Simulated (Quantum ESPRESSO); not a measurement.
# Simulated XPS, UPS and emission spectra of H6C2SO2, part 6 of 8

Wanted: projected DOS of H6C2SO2, weighted into photoemission and X-ray emission spectra, at several levels of theory.

Quantum ESPRESSO 7.5; DFT, PBE, plane waves, ultrasoft GBRV pseudopotentials, scalar-relativistic (the session's first sound run).

So far. Step 5 (The base run: bands): At this level the gap is 6.40 eV on the path. Step 6 (With PBEsol: self-consistent run): At this level the gap is 6.28 eV on the k-mesh of the self-consistent run, which can miss the band edges.

## 7. With PBEsol: levels for the DOS

Level of this step: DFT, PBEsol, plane waves, ultrasoft GBRV pseudopotentials, scalar-relativistic (Quantum ESPRESSO).

The levels for the density of states are solved on the fixed potential, without another SCF cycle.

Contents of nscf.in:

```
&control
  calculation = 'nscf'
  prefix = 'pes'
  outdir = './tmp'
  pseudo_dir = './pp'
  verbosity = 'high'
/
&system
  ibrav = 0
  nat = 22
  ntyp = 4
  ecutwfc = 40.0
  ecutrho = 200.0
  occupations = 'smearing'
  nbnd = 72
  smearing = 'fd'
  degauss = 0.00147
/
&electrons
  conv_thr = 1.3e-07
  mixing_beta = 0.5
  electron_maxstep = 120
  diago_full_acc = .true.
/
ATOMIC_SPECIES
S 32.0600 s_pbesol_v1.4.uspp.F.UPF
O 15.9990 o_pbesol_v1.2.uspp.F.UPF
C 12.0110 c_pbesol_v1.2.uspp.F.UPF
H 1.0080 h_pbesol_v1.4.uspp.F.UPF
CELL_PARAMETERS angstrom
 3.564495000 -3.965970000 0.000000000
 3.564495000 3.965970000 0.000000000
 0.000000000 0.000000000 7.176580000
ATOMIC_POSITIONS crystal
S 0.144300000 0.855700000 0.750000000
S 0.855700000 0.144300000 0.250000000
O 0.778520000 0.877100000 0.250000000
O 0.221480000 0.122900000 0.750000000
O 0.877100000 0.778520000 0.750000000
O 0.122900000 0.221480000 0.250000000
C 0.718640000 0.281360000 0.057210000
C 0.281360000 0.718640000 0.557210000
C 0.281360000 0.718640000 0.942790000
C 0.718640000 0.281360000 0.442790000
H 0.486390000 0.765130000 0.936680000
H 0.513610000 0.234870000 0.436680000
H 0.765130000 0.486390000 0.063320000
H 0.234870000 0.513610000 0.563320000
H 0.513610000 0.234870000 0.063320000
H 0.486390000 0.765130000 0.563320000
H 0.234870000 0.513610000 0.936680000
H 0.765130000 0.486390000 0.436680000
H 0.795770000 0.204230000 0.933250000
H 0.204230000 0.795770000 0.433250000
H 0.204230000 0.795770000 0.066750000
H 0.795770000 0.204230000 0.566750000
K_POINTS automatic
6 6 6 0 0 0
```

The run is started by

```sh
$ OMP_NUM_THREADS=1 mpirun -n 4 pw.x -nk 4 -in nscf.in > nscf.out
```

What it wrote:

```text
[banner, memory and clock lines left out]
Program PWSCF v.7.5 starts

          URL

     Atomic positions and unit cell read from directory:
     ./tmp/pes.save/

     Message from routine setup:
     using ibrav=0 with symmetry is DISCOURAGED, use correct ibrav instead

     G-vector sticks info

     bravais-lattice index     =            0
     lattice parameter (alat)  =      10.0768  a.u.
     unit-cell volume          =    1369.2778 (a.u.)^3
     number of atoms/cell      =           22
     number of atomic types    =            4
     number of electrons       =        64.00
     number of Kohn-Sham states=           72
     kinetic-energy cutoff     =      40.0000  Ry
     charge density cutoff     =     200.0000  Ry
     Exchange-correlation= SLA  PW   PSX  PSC
                           (   1   4  10   8   0   0   0)

     celldm(1)=  10.076785  celldm(2)=   0.000000  celldm(3)=   0.000000
     celldm(4)=   0.000000  celldm(5)=   0.000000  celldm(6)=   0.000000

     crystal axes: (cart. coord. in units of alat)
               a(1) = (   0.668459  -0.743749   0.000000 )
               a(2) = (   0.668459   0.743749   0.000000 )
               a(3) = (   0.000000   0.000000   1.345843 )

     reciprocal axes: (cart. coord. in units 2 pi/alat)
               b(1) = (  0.747989 -0.672270  0.000000 )
               b(2) = (  0.747989  0.672270 -0.000000 )
               b(3) = ( -0.000000  0.000000  0.743029 )

     PseudoPot. # 1 for S  read from file:
     ./pp/s_pbesol_v1.4.uspp.F.UPF
     Pseudo is Ultrasoft + core correction, Zval =  6.0
     Generated by new atomic code, or converted to UPF format
     Using radial grid of  907 points,  6 beta functions with:
                l(1) =   0
                l(2) =   0
                l(3) =   1
                l(4) =   1
                l(5) =   2
                l(6) =   2
     Q(r) pseudized with  8 coefficients,  rinner =    1.300   1.300   1.300
                                                       1.300   1.300

     PseudoPot. # 2 for O  read from file:
     ./pp/o_pbesol_v1.2.uspp.F.UPF
     Pseudo is Ultrasoft + core correction, Zval =  6.0
     Generated by new atomic code, or converted to UPF format
     Using radial grid of  737 points,  5 beta functions with:
                l(1) =   0
                l(2) =   0
                l(3) =   1
                l(4) =   1
                l(5) =   2
     Q(r) pseudized with  8 coefficients,  rinner =    0.900   0.900   0.900
                                                       0.900   0.900

     PseudoPot. # 3 for C  read from file:
     ./pp/c_pbesol_v1.2.uspp.F.UPF
     Pseudo is Ultrasoft + core correction, Zval =  4.0
     Generated by new atomic code, or converted to UPF format
     Using radial grid of  721 points,  4 beta functions with:
                l(1) =   0
                l(2) =   0
                l(3) =   1
                l(4) =   1
     Q(r) pseudized with  8 coefficients,  rinner =    1.100   1.100   1.100

     PseudoPot. # 4 for H  read from file:
     ./pp/h_pbesol_v1.4.uspp.F.UPF
     Pseudo is Ultrasoft, Zval =  1.0
     Generated by new atomic code, or converted to UPF format
     Using radial grid of  615 points,  2 beta functions with:
                l(1) =   0
                l(2) =   0
     Q(r) pseudized with  8 coefficients,  rinner =    0.700

     atomic species   valence    mass     pseudopotential
     S                 6.00    32.06000     S ( 1.00)
     O                 6.00    15.99900     O ( 1.00)
     C                 4.00    12.01100     C ( 1.00)
     H                 1.00     1.00800     H ( 1.00)

      8 Sym. Ops., with inversion, found ( 4 have fractional translation)

                                    s                        frac. trans.

      isym =  1     identity

 cryst.   s( 1) = (     1          0          0      )
                  (     0          1          0      )
                  (     0          0          1      )

 cart.    s( 1) = (  1.0000000 -0.0000000  0.0000000 )
                  ( -0.0000000  1.0000000  0.0000000 )
                  (  0.0000000  0.0000000  1.0000000 )

      isym =  2     180 deg rotation - cart. axis [0,0,1]

 cryst.   s( 2) = (    -1          0          0      )    f =(  0.0000000 )
                  (     0         -1          0      )       (  0.0000000 )
                  (     0          0          1      )       (  0.5000000 )

 cart.    s( 2) = ( -1.0000000  0.0000000  0.0000000 )    f =(  0.0000000 )
                  (  0.0000000 -1.0000000  0.0000000 )       (  0.0000000 )
                  (  0.0000000  0.0000000  1.0000000 )       (  0.6729215 )

      isym =  3     180 deg rotation - cart. axis [0,1,0]

 cryst.   s( 3) = (     0         -1          0      )    f =(  0.0000000 )
                  (    -1          0          0      )       (  0.0000000 )
                  (     0          0         -1      )       (  0.5000000 )

 cart.    s( 3) = ( -1.0000000 -0.0000000  0.0000000 )    f =(  0.0000000 )
                  (  0.0000000  1.0000000  0.0000000 )       (  0.0000000 )
                  (  0.0000000  0.0000000 -1.0000000 )       (  0.6729215 )

      isym =  4     180 deg rotation - cart. axis [1,0,0]

 cryst.   s( 4) = (     0          1          0      )
                  (     1          0          0      )
                  (     0          0         -1      )

 cart.    s( 4) = (  1.0000000  0.0000000  0.0000000 )
                  ( -0.0000000 -1.0000000  0.0000000 )
                  (  0.0000000  0.0000000 -1.0000000 )

      isym =  5     inversion

 cryst.   s( 5) = (    -1          0          0      )
                  (     0         -1          0      )
                  (     0          0         -1      )

 cart.    s( 5) = ( -1.0000000  0.0000000  0.0000000 )
                  (  0.0000000 -1.0000000  0.0000000 )
                  (  0.0000000  0.0000000 -1.0000000 )

      isym =  6     inv. 180 deg rotation - cart. axis [0,0,1]

 cryst.   s( 6) = (     1          0          0      )    f =(  0.0000000 )
                  (     0          1          0      )       (  0.0000000 )
                  (     0          0         -1      )       (  0.5000000 )

 cart.    s( 6) = (  1.0000000 -0.0000000  0.0000000 )    f =(  0.0000000 )
                  ( -0.0000000  1.0000000  0.0000000 )       (  0.0000000 )
                  (  0.0000000  0.0000000 -1.0000000 )       (  0.6729215 )

      isym =  7     inv. 180 deg rotation - cart. axis [0,1,0]

 cryst.   s( 7) = (     0          1          0      )    f =( -0.0000000 )
                  (     1          0          0      )       (  0.0000000 )
[...]
Computing kpt #:    11  of    13 on this pool

     Computing kpt #:    12  of    13 on this pool

     Computing kpt #:    13  of    13 on this pool

     ethr =  2.03E-10,  avg # of iterations = 59.5

     End of band structure calculation

          k = 0.0000 0.0000 0.0000 (  5853 PWs)   bands (ev):

   -21.3379 -21.2875 -18.4053 -18.3847 -12.8827 -12.8450 -11.6178 -11.1455
    -8.3755  -7.5492  -5.5578  -5.5192  -5.4763  -5.4019  -5.3761  -5.3018
    -3.8441  -3.8057  -3.5381  -3.2408  -3.1145  -3.0634  -2.8544  -2.6173
    -1.6909  -1.6663  -1.3028  -1.0379  -0.9499  -0.8468  -0.4555  -0.0918
     6.1889   6.7172   6.7192   6.9397   8.1785   8.3040   8.6040   8.6487
     8.9015   9.0196   9.3524   9.5250   9.7300  10.0687  10.7263  11.2173
    11.6645  12.1681  12.1954  12.8073  12.8871  12.9022  13.0451  13.1665
    13.2136  13.4552  14.1918  14.5445  14.7856  15.3417  16.3502  16.4727
    16.4973  16.5020  16.8808  17.1322  17.1964  17.7249  17.9387  18.4434

     occupation numbers
     1.0000   1.0000   1.0000   1.0000   1.0000   1.0000   1.0000   1.0000
     1.0000   1.0000   1.0000   1.0000   1.0000   1.0000   1.0000   1.0000
     1.0000   1.0000   1.0000   1.0000   1.0000   1.0000   1.0000   1.0000
     1.0000   1.0000   1.0000   1.0000   1.0000   1.0000   1.0000   1.0000
     0.0000   0.0000   0.0000   0.0000   0.0000   0.0000   0.0000   0.0000
     0.0000   0.0000   0.0000   0.0000   0.0000   0.0000   0.0000   0.0000
     0.0000   0.0000   0.0000   0.0000   0.0000   0.0000   0.0000   0.0000
[...]
k = 0.0000 0.0000 0.1238 (  5857 PWs)   bands (ev):

[...]
occupation numbers
[...]
k = 0.0000 0.0000 0.2477 (  5849 PWs)   bands (ev):

[...]
occupation numbers
[...]
k = 0.0000 0.0000-0.3715 (  5852 PWs)   bands (ev):

[...]
occupation numbers
[...]
k = 0.1247 0.1120 0.0000 (  5849 PWs)   bands (ev):

[...]
occupation numbers
[...]
k = 0.1247 0.1120 0.1238 (  5841 PWs)   bands (ev):

[...]
occupation numbers
[...]
k = 0.1247 0.1120 0.2477 (  5840 PWs)   bands (ev):

[...]
occupation numbers
[...]
k = 0.1247 0.1120-0.3715 (  5852 PWs)   bands (ev):

[...]
occupation numbers
[...]
k = 0.2493 0.2241 0.0000 (  5839 PWs)   bands (ev):

[...]
occupation numbers
[...]
k = 0.2493 0.2241 0.1238 (  5850 PWs)   bands (ev):

[...]
occupation numbers
[...]
k = 0.2493 0.2241 0.2477 (  5841 PWs)   bands (ev):

[...]
occupation numbers
[...]
k = 0.2493 0.2241-0.3715 (  5840 PWs)   bands (ev):

[...]
occupation numbers
[...]
k =-0.3740-0.3361 0.0000 (  5856 PWs)   bands (ev):

[...]
occupation numbers
[...]
k =-0.3740-0.3361 0.1238 (  5862 PWs)   bands (ev):

[...]
occupation numbers
[...]
k =-0.3740-0.3361 0.2477 (  5846 PWs)   bands (ev):

[...]
occupation numbers
[...]
k =-0.3740-0.3361-0.3715 (  5832 PWs)   bands (ev):

[...]
occupation numbers
[...]
k = 0.2493-0.0000 0.0000 (  5823 PWs)   bands (ev):

[...]
k = 0.2493-0.0000 0.1238 (  5832 PWs)   bands (ev):

[...]
k = 0.2493-0.0000 0.2477 (  5833 PWs)   bands (ev):

[...]
k = 0.2493-0.0000-0.3715 (  5858 PWs)   bands (ev):

[...]
k = 0.3740 0.1120 0.0000 (  5844 PWs)   bands (ev):

[...]
k = 0.3740 0.1120 0.1238 (  5841 PWs)   bands (ev):

[...]
k = 0.3740 0.1120 0.2477 (  5837 PWs)   bands (ev):

[...]
k = 0.3740 0.1120-0.3715 (  5830 PWs)   bands (ev):

[...]
k =-0.2493-0.4482 0.0000 (  5856 PWs)   bands (ev):

[...]
k =-0.2493-0.4482 0.1238 (  5850 PWs)   bands (ev):

[...]
k =-0.2493-0.4482 0.2477 (  5856 PWs)   bands (ev):

[...]
k =-0.2493-0.4482-0.3715 (  5832 PWs)   bands (ev):

[...]
k =-0.1247-0.3361 0.0000 (  5851 PWs)   bands (ev):

[...]
k =-0.1247-0.3361 0.1238 (  5847 PWs)   bands (ev):

[...]
k =-0.1247-0.3361 0.2477 (  5853 PWs)   bands (ev):

[...]
k =-0.1247-0.3361-0.3715 (  5864 PWs)   bands (ev):

[...]
k = 0.0000-0.2241 0.0000 (  5845 PWs)   bands (ev):

[...]
k = 0.0000-0.2241 0.1238 (  5846 PWs)   bands (ev):

[...]
k = 0.0000-0.2241 0.2477 (  5846 PWs)   bands (ev):

[...]
k = 0.0000-0.2241-0.3715 (  5844 PWs)   bands (ev):

[...]
k = 0.4987-0.0000 0.0000 (  5860 PWs)   bands (ev):

[...]
k = 0.4987-0.0000 0.1238 (  5865 PWs)   bands (ev):

[...]
k = 0.4987-0.0000 0.2477 (  5843 PWs)   bands (ev):

[...]
k = 0.4987-0.0000-0.3715 (  5842 PWs)   bands (ev):

[...]
k =-0.1247-0.5602 0.0000 (  5877 PWs)   bands (ev):

[...]
k =-0.1247-0.5602 0.1238 (  5868 PWs)   bands (ev):

[...]
k =-0.1247-0.5602 0.2477 (  5848 PWs)   bands (ev):

[...]
k =-0.1247-0.5602-0.3715 (  5838 PWs)   bands (ev):

[...]
k =-0.0000-0.4482 0.0000 (  5881 PWs)   bands (ev):

[...]
occupation numbers
[...]
k =-0.0000-0.4482 0.1238 (  5870 PWs)   bands (ev):

[...]
occupation numbers
[...]
k =-0.0000-0.4482 0.2477 (  5852 PWs)   bands (ev):

[...]
occupation numbers
[...]
k =-0.0000-0.4482-0.3715 (  5854 PWs)   bands (ev):

[...]
occupation numbers
[...]
k =-0.7480 0.0000 0.0000 (  5882 PWs)   bands (ev):

[...]
occupation numbers
[...]
k =-0.7480 0.0000 0.1238 (  5858 PWs)   bands (ev):

[...]
occupation numbers
[...]
k =-0.7480 0.0000 0.2477 (  5862 PWs)   bands (ev):

[...]
occupation numbers
[...]
k =-0.7480 0.0000-0.3715 (  5824 PWs)   bands (ev):

[...]
occupation numbers
[...]
1.0000   1.0000   1.0000   1.0000   1.0000   1.0000   1.0000   1.0000
     1.0000   1.0000   1.0000   1.0000   1.0000   1.0000   1.0000   1.0000
     1.0000   1.0000   1.0000   1.0000   1.0000   1.0000   1.0000   1.0000
     0.0000   0.0000   0.0000   0.0000   0.0000   0.0000   0.0000   0.0000
     0.0000   0.0000   0.0000   0.0000   0.0000   0.0000   0.0000   0.0000
     0.0000   0.0000   0.0000   0.0000   0.0000   0.0000   0.0000   0.0000
     0.0000   0.0000   0.0000   0.0000   0.0000   0.0000   0.0000   0.0000
     0.0000   0.0000   0.0000   0.0000   0.0000   0.0000   0.0000   0.0000

     the Fermi energy is     4.2041 ev
     (compare with:     4.2041 eV, computed in scf)

     XML data file, pseudopotentials, collected wavefunctions

                                        0.00s GPU  (     812 calls)
```

Wall time 1.8 min (4 MPI ranks of Arm Neoverse V2, shared host).

(Part 6 of 8 ends here.)

[Logs are printed without paths, hosts, clocks, repeated set-up lines and the standing remarks that a program may print on its own settings, such as how far it seeks lower states.]

[Hosts, paths, dates, database ids (printed as entryN), source tags and the programs' standing remarks are cut or masked in the printed files.]

[Maps of the electrostatic potential energy from the unnamed code leave out the sawtooth potential of an applied field or a dipole correction, so their vacuum need not be flat; work functions include it.]

[Peak lists hold at most the 14 tallest peaks of each spectrum; further lines can be left out.]
